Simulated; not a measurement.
# PbS (Galena, Fm-3m) under biaxial strain in the (111) plane

Wanted: the shifts of the zone-centre modes of PbS (Galena, Fm-3m) with strain.

Method: DFT PBE, scalar-relativistic, plane waves, PAW; PAW set soft_1.

Most raw output is cut from this account.

The database entry behind the starting cell differs from later determinations by our own check (about 0.1 % short), so it need not match the best structure at ambient conditions.

In doubt: the program warns that the response may not be converged on this k-mesh (step 6), which bears on the force constants and all frequencies.

## 1. The structure

It takes space group Fm-3m (No. 225, cubic). The conventional cell has a = 5.931 Å, b = 5.931 Å, c = 5.931 Å, α = 90.00°, β = 90.00°, γ = 90.00°. Nearest to S lie 6 Pb at 2.97 Å. Nearest to Pb lie 6 S at 2.97 Å. Farther neighbours and most contacts between anions are not listed.

## 2. Relaxation

Harmonic phonons are second derivatives at a point where the forces vanish, and they are wanted at zero stress, so atoms and cell are relaxed first.

Input file input.yaml:

```yaml
crystal:
  lattice:
    - [0.0, 2.96575, 2.96575]
    - [2.96575, 0.0, 2.96575]
    - [2.96575, 2.96575, 0.0]
  atoms:
    - { symbol: S, position: [0.5, 0.5, 0.5] }
    - { symbol: Pb, position: [0.0, 0.0, 0.0] }
kpoints:
  mp_grid: { grid: [10, 10, 10] }
hamiltonian:
  xc: pbe
  pseudopotentials: { kind: paw, paw: { folder: soft_1 } }
scf:
  occupations: { method: gaussian, width: 0.02 }
output:
  forces: true
  stress: true
  eigenvalues: true
  write_density: true
  write_potential: true
  elf: true
  volumetric_format: npy
relax:
  adjacent_minimum: "off"
  f_tol: 0.005
  max_steps: 80
  cell: { stress_tol: 0.05 }
```

The run is started by

```bash
$ dft run input.yaml --threads 4 --pin off --max-ram 10240MiB --backend cpu --events-out ev --progress --plain --runs-dir out
```

Elapsed: 4.9 s, on 4 threads of Arm Neoverse V1, shared host; peak memory 0.35 GiB; 13 s of CPU time.

The steps of the relaxation:

| step | energy less that of the first step (eV) | largest force component (eV/Å) | pressure (GPa) | volume (Å³) |
| --- | --- | --- | --- | --- |
| 1 | 0.0000 | 0.0000 | 2.24 | 52.17 |
| 2 | -0.0093 | 0.0000 | -1.10 | 55.45 |
| 3 | -0.0137 | 0.0000 | -0.07 | 54.32 |
| 4 | -0.0137 | 0.0000 | 0.00 | 54.25 |
| 5* | -0.0140 | 0.0000 | 0.00 | 54.25 |

Relaxation steps marked * repeat the geometry before them on a plane-wave basis chosen anew for their cell, so energy and pressure can jump there.

The run keeps the 48 symmetry operations that it works with, so distortions that break them were not tested.

| conventional cell, symmetrised | before | after | change |
| --- | --- | --- | --- |
| a (Å) | 5.931 | 6.009 | +1.3 % |
| b (Å) | 5.931 | 6.009 | +1.3 % |
| c (Å) | 5.931 | 6.009 | +1.3 % |
| volume (Å³/atom) | 26.09 | 27.12 | +4.0 % |

The relaxed structure:

```xyz
2
Lattice="0.0000 3.0046 3.0046 3.0046 0.0000 3.0046 3.0046 3.0046 0.0000" Properties=species:S:1:pos:R:3 pbc="T T T"
S     3.0046    3.0046    3.0046
Pb    0.0000    0.0000    0.0000
```

This step gave:

| Property | Result |
| --- | --- |
| pressure | -0.002191 GPa |
| gap on the k-mesh | 0.5006 eV |
| volume per atom | 27.12 Å³ |

Electrostatic potential energy in the ac plane of the conventional cell at fractional y = 0.000, with atoms of S and Pb within 0.2 Å of it. With pseudopotentials it is smooth inside the atoms' cores, unlike the true potential.

Ten even steps from '0' (-34 eV) to '9' (11 eV), each cell a mean:
```
10279950102898500
01589984126999720
46899998789999875
89999999999999998
99999999889999999
78999986457899998
14899851002799962
10599720100589820
20599710110489711
01799830001699840
57999863125899985
99999988778999999
99999999999999999
78999999999999987
13799997558999852
00389971004899610
10179950211798401
```
Columns run along a (6.0 Å; values clipped at the 3rd and 97th percentile), rows up along c (6.0 Å), edges of the conventional cell, whose origin can differ from the input's. Atoms in or near the plane, at fractional coordinates: S at (0.50, 0.00), S at (0.00, 0.50), Pb at (0.00, 0.00), Pb at (0.50, 0.50).

ELF in the ac plane of the conventional cell at fractional y = 0.000, with atoms of S and Pb within 0.2 Å of it. It is the smooth field of the valence electrons, not physical close to the nuclei.

Ten even steps from '_' (0.02) to '@' (0.84), each cell a mean:
```
__::==----##@@**..==@@@@++::==--__
--====::::**@@@@%%@@@@%%==::--++--
====--....==##@@@@@@%%**::..::--==
::::..____..--==++++==::____..::::
++==--..____..::::::::..____::==++
@@@@##==....--======--::..::**%%@@
%%@@@@**::::====--==++--::==%%@@@@
::**@@##----==::__..====::++@@@@==
__++@@##----==..____--==::++@@%%..
++%%@@##::--==--..::====::==@@@@**
@@@@%%++::::==========--..--##@@@@
####++::__..::------::..__..==**##
--::::______::::----::..____..::--
----::..__::++######**==..__..::--
======::::++%%@@@@@@@@##--..--====
..--==--::##@@%%++**@@@@==::====::
__..==----##@@++__::%%@@++::==--__
```
Columns run along a (6.0 Å), rows up along c (6.0 Å), edges of the conventional cell, whose origin can differ from the input's. Atoms in or near the plane, at fractional coordinates: S at (0.50, 0.00), S at (0.00, 0.50), Pb at (0.00, 0.00), Pb at (0.50, 0.50).

Valence density in the ac plane of the conventional cell at fractional y = 0.000, with atoms of S and Pb within 0.2 Å of it. It is the smooth field of the valence electrons, not physical close to the nuclei.

Ten steps, logarithmic in the rise over the least value, from '_' (0.0 e/Å³) to '@' (7.5 e/Å³), each cell a mean:
```
@@%%**--::--++++==++++==::::++##@@
%%##==::..::==++++++==--::..--**##
++==::..__..::======--::..__::--++
::::..______..::::::::..______..::
::::..______..::::::..______..::::
==--::..__..::==++==--::__..::--==
++++==::..::==##%%##**--..::--==++
==++++--::--**%%@@@@##==::::==++++
--++++--::--**@@@@@@%%++::::==++==
++++==--::--++%%@@%%##==::::==++++
++==--::..::--++****==::....::==++
----::______::------::..____..::--
::::..______..::::::..________..::
----..______::------::..____..::--
**++--....::--==++++==::....::==**
%%%%++--::--==++++++++--::::==##%%
@@%%**--::--++++--==++==::::++%%@@
```
Columns run along a (6.0 Å), rows up along c (6.0 Å), edges of the conventional cell, whose origin can differ from the input's. Atoms in or near the plane, at fractional coordinates: S at (0.50, 0.00), S at (0.00, 0.50), Pb at (0.00, 0.00), Pb at (0.50, 0.50).

In this step the volume went from 26.09 to 27.12 Å³/atom.

## 3. Tight relaxation

A first tight relaxation and response on 12×12×12 k points, not shown, drew a warning on the mesh, so the tight relaxation is repeated on 16×16×16 points.

Input file input.yaml:

```yaml
crystal:
  lattice:
    - [0.0, 3.0045684582, 3.0045684582]
    - [3.0045684582, 0.0, 3.0045684582]
    - [3.0045684582, 3.0045684582, 0.0]
  atoms:
    - { symbol: S, position: [0.5, 0.5, 0.5] }
    - { symbol: Pb, position: [0.0, 0.0, 0.0] }
kpoints:
  mp_grid: { grid: [16, 16, 16] }
hamiltonian:
  xc: pbe
  pseudopotentials: { kind: paw, paw: { folder: soft_1 } }
scf:
  occupations: { method: fixed }
output:
  forces: true
  stress: true
  eigenvalues: true
relax:
  adjacent_minimum: "off"
  f_tol: 0.001
  max_steps: 60
  cell: { stress_tol: 0.01 }
```

Wall time 5 s (4 threads); peak memory 0.42 GiB; 16 s of CPU time.

Little changed from the start: no atom moved by 0.005 Å and no cell edge by 0.1 %.

This step gave:

- pressure: -8.43e-4 GPa
- gap on the k-mesh: 0.5005 eV

The forces vanish by symmetry and the pressure is -0.001 GPa, within the tolerances set. The cell now holds 27.12 Å³/atom.

## 4. Modes at rest

The modes at rest are the reference of the series, and the response to a field gives the dielectric tensor and the Born charges.

input.yaml, the sections that differ from step 3:

```yaml
output:
  eigenvalues: true
phonons:
  method: dfpt
  dielectric: true
  rigid_motions: translations
# crystal, kpoints, hamiltonian, scf: as in step 3
# relax: removed
```

It took 80 s on 4 threads; peak memory 1.4 GiB.

This step gave:

```
sum-rule residual before enforcement                    : 6.41e-5 eV/Å²
miss of the charge sum rule                             : 0.004472 e
estimated error of the dielectric tensor                : 0.06815
estimated error of the Born charges                     : 0.02724 e
point group                                             : m-3m
highest optical mode at the zone centre (no LO-TO term) : 43.09 cm⁻¹
lowest optical zone-centre mode                         : 43.09 cm⁻¹
mean high-frequency dielectric constant                 : 15.76
largest Born charge (third of the trace)                : -4.398 e
mean static dielectric constant                         : 356.1
top of the zone-centre spectrum with the field          : 204.8 cm⁻¹
```

Without the LO-TO term. Patterns of degenerate modes are one choice out of their space. The modes at Γ (shares of kinetic energy by element, %):

| mode | frequency (cm⁻¹) | symmetry | S % | Pb % |
| --- | --- | --- | --- | --- |
| 1 | 0.0 | acoustic | 13 | 87 |
| 2 | 0.0 | acoustic | 13 | 87 |
| 3 | 0.0 | acoustic | 13 | 87 |
| 4 | 43.1 | T1u | 87 | 13 |
| 5 | 43.1 | T1u | 87 | 13 |
| 6 | 43.1 | T1u | 87 | 13 |

Displacements in mode 4 (43.1 cm⁻¹), the largest set to 1:
```
S1   0.00 -0.05  1.00
Pb2  0.00  0.01 -0.15
```

Optical modes at the zone centre, without and with the macroscopic field of the longitudinal modes; each column is sorted by frequency, so a row need not hold one and the same mode. Modes with and without the field, by row:

| rank among optical modes | no field (cm⁻¹) | q along (1, 0, 0) (cm⁻¹) |
| --- | --- | --- |
| 1 | 43.1 | 43.1 |
| 2 | 43.1 | 43.1 |
| 3 | 43.1 | 204.8 |

Born charge (rows field, columns displacement) (e), principal values of the symmetric part by kind of site:

| atom | atoms with these values | low | middle | high | mean |
| --- | --- | --- | --- | --- | --- |
| S1 | 1 | -4.40 | -4.40 | -4.40 | -4.40 |
| Pb2 | 1 | 4.40 | 4.40 | 4.40 | 4.40 |

In full for S1:

```
-4.40  0.00  0.00
 0.00 -4.40  0.00
 0.00  0.00 -4.40
```

High-frequency dielectric tensor:

```
15.76  0.00  0.00
 0.00 15.76  0.00
 0.00  0.00 15.76
```

Static dielectric tensor (ions relaxed, fixed cell):

```
356.1   0.0   0.0
  0.0 356.1   0.0
  0.0   0.0 356.1
```

Transverse modes. Infrared lines, with heights relative to the strongest:

| position (cm⁻¹) | label | relative intensity |
| --- | --- | --- |
| 43 | T1u | 100 |

Before it was imposed, the acoustic sum rule was missed by 6.4e-5 eV/Å² and the charge sum rule by 0.0045 e. Small misses are needed for a sound result but don't prove that mesh and cutoff are converged. The lowest optical mode is real, 43.1 cm⁻¹.

## 5. A member of the series: biaxial strain of -2 % in the (111) plane

The cell takes a biaxial strain of -2 % in the (111) plane. The strained lengths are held, while the rest of the cell and the atoms relax.

Input file input.yaml:

```yaml
crystal:
  lattice:
    - [0.0599129767, 3.0043900658, 3.0043900658]
    - [3.0043900658, 0.0599129767, 3.0043900658]
    - [3.0043900658, 3.0043900658, 0.0599129767]
  atoms:
    - { symbol: S, position: [0.5, 0.5, 0.5] }
    - { symbol: Pb, position: [0.0, 0.0, 0.0] }
  conventional_axes: [[-1, 1, 0], [0, -1, 1], [1, 1, 1]]
kpoints:
  mp_grid: { grid: [16, 16, 16] }
hamiltonian:
  xc: pbe
  pseudopotentials: { kind: paw, paw: { folder: soft_1 } }
scf:
  occupations: { method: gaussian, width: 0.02 }
output:
  forces: true
  stress: true
  eigenvalues: true
relax:
  adjacent_minimum: "off"
  f_tol: 0.001
  max_steps: 60
  cell: { stress_tol: 0.01, fix: [a, b, gamma] }
```

Run time: 24 s. Hardware: 4 threads; peak memory 0.6 GiB.

Relaxation path:

| step | energy less that of the first step (eV) | largest force component (eV/Å) | pressure (GPa) | volume (Å³) |
| --- | --- | --- | --- | --- |
| 1 | 0.0000 | 0.0000 | 1.70 | 52.62 |
| 2 | -0.0012 | 0.0000 | 0.96 | 53.26 |
| 3 | -0.0013 | 0.0000 | 1.11 | 53.13 |
| 4* | -0.0014 | 0.0000 | 1.11 | 53.13 |

Relaxation steps marked * repeat the geometry before them on a plane-wave basis chosen anew for their cell, so energy and pressure can jump there.

Forces are held to the 12 operations that the run works with; a distortion that breaks them can't arise in this run.

| conventional cell, symmetrised | before | after | change |
| --- | --- | --- | --- |
| a (Å) | 4.164 | 4.164 | +0.0 % |
| b (Å) | 4.164 | 4.164 | +0.0 % |
| c (Å) | 10.511 | 10.614 | +1.0 % |
| volume (Å³/atom) | 26.31 | 26.57 | +1.0 % |

The relaxed structure:

```xyz
2
Lattice="0.0797 3.0242 3.0242 3.0242 0.0797 3.0242 3.0242 3.0242 0.0797" Properties=species:S:1:pos:R:3 pbc="T T T"
S     3.0641    3.0641    3.0641
Pb    0.0000    0.0000    0.0000
```

Numbers from this step:

```
pressure          : 1.113 GPa
gap on the k-mesh : 0.1904 eV
volume per atom   : 26.57 Å³
```

The forces vanish by symmetry.

## 6. Zone-centre modes of the member: biaxial strain of -2 % in the (111) plane

The zone-centre modes follow for biaxial strain of -2 % in the (111) plane, with the response to a field.

input.yaml, the sections that differ from step 5:

```yaml
crystal:
  lattice:
    - [0.0797314279, 3.024208517, 3.024208517]
    - [3.024208517, 0.0797314279, 3.024208517]
    - [3.024208517, 3.024208517, 0.0797314279]
  atoms:
    - { symbol: S, position: [0.5, 0.5, 0.5] }
    - { symbol: Pb, position: [0.0, 0.0, 0.0] }
output:
  eigenvalues: true
phonons:
  method: dfpt
  dielectric: true
  rigid_motions: translations
# kpoints, hamiltonian, scf: as in step 5
# relax: removed
```

It took 2.4 min on 4 threads; peak memory 2.7 GiB.

This step gave:

* sum-rule residual before enforcement: 1.07e-4 eV/Å²
* miss of the charge sum rule: 0.005475 e
* estimated error of the dielectric tensor: 0.06272
* estimated error of the Born charges: 0.02258 e
* point group: -3m
* highest optical mode at the zone centre (no LO-TO term): 68.75 cm⁻¹
* lowest optical zone-centre mode: 34.47 cm⁻¹
* mean high-frequency dielectric constant: 16.51
* largest Born charge (third of the trace): -4.409 e
* mean static dielectric constant: 313.8
* top of the zone-centre spectrum with the field: 207.0 cm⁻¹

Without the LO-TO term. Patterns of degenerate modes are one choice out of their space. The modes at Γ (shares of kinetic energy by element, %):

| mode | frequency (cm⁻¹) | symmetry | S % | Pb % |
| --- | --- | --- | --- | --- |
| 1 | 0.0 | acoustic | 13 | 87 |
| 2 | 0.0 | acoustic | 13 | 87 |
| 3 | 0.0 | acoustic | 13 | 87 |
| 4 | 34.5 | A2u | 87 | 13 |
| 5 | 68.8 | Eu | 87 | 13 |
| 6 | 68.8 | Eu | 87 | 13 |

Displacements in mode 4 (34.5 cm⁻¹), the largest set to 1:
```
S1   1.00  1.00  1.00
Pb2 -0.15 -0.15 -0.15
```

Displacements in mode 5 (68.8 cm⁻¹), the largest set to 1:
```
S1  -0.13  1.00 -0.87
Pb2  0.02 -0.15  0.13
```

Transverse modes. Infrared lines, with heights relative to the strongest:

| position (cm⁻¹) | label | relative intensity |
| --- | --- | --- |
| 34 | A2u | 64 |
| 69 | Eu | 100 |

Without the LO-TO term the lowest optical mode is real, 34.5 cm⁻¹, and the highest lies at 68.8 cm⁻¹.

The log warns of the k mesh: “the force constants stand on the 16×16×16 k-mesh, whose period is 12.92 times the interband length at k = (0.0000, 0.0000, -0.5000), direct gap 0.391 eV, under 14: take them and everything formed from them as unconverged”. So the frequencies of this run count as unconverged too.

## 7. A member of the series: biaxial strain of +4 % in the (111) plane

The cell takes a biaxial strain of +4 % in the (111) plane. The strained lengths are held, while the rest of the cell and the atoms relax.

input.yaml, the sections that differ from step 6:

```yaml
crystal:
  lattice:
    - [-0.1403015761, 2.9844496203, 2.9844496203]
    - [2.9844496203, -0.1403015761, 2.9844496203]
    - [2.9844496203, 2.9844496203, -0.1403015761]
  atoms:
    - { symbol: S, position: [0.5, 0.5, 0.5] }
    - { symbol: Pb, position: [0.0, 0.0, 0.0] }
  conventional_axes: [[-1, 1, 0], [0, -1, 1], [1, 1, 1]]
output:
  forces: true
  stress: true
  eigenvalues: true
relax:
  adjacent_minimum: "off"
  f_tol: 0.001
  max_steps: 60
  cell: { stress_tol: 0.01, fix: [a, b, gamma] }
# kpoints, hamiltonian, scf: as in step 6
# phonons: removed
```

The job ended after 23 s (4 threads; peak memory 0.6 GiB).

(Part 1 of 2 ends here.)

[Logs are printed without paths, hosts, clocks, repeated set-up lines and the standing remarks that a program may print on its own settings, such as how far it seeks lower states.]

[Hosts, paths, dates, database ids (printed as entryN), source tags and the programs' standing remarks are cut or masked in the printed files.]
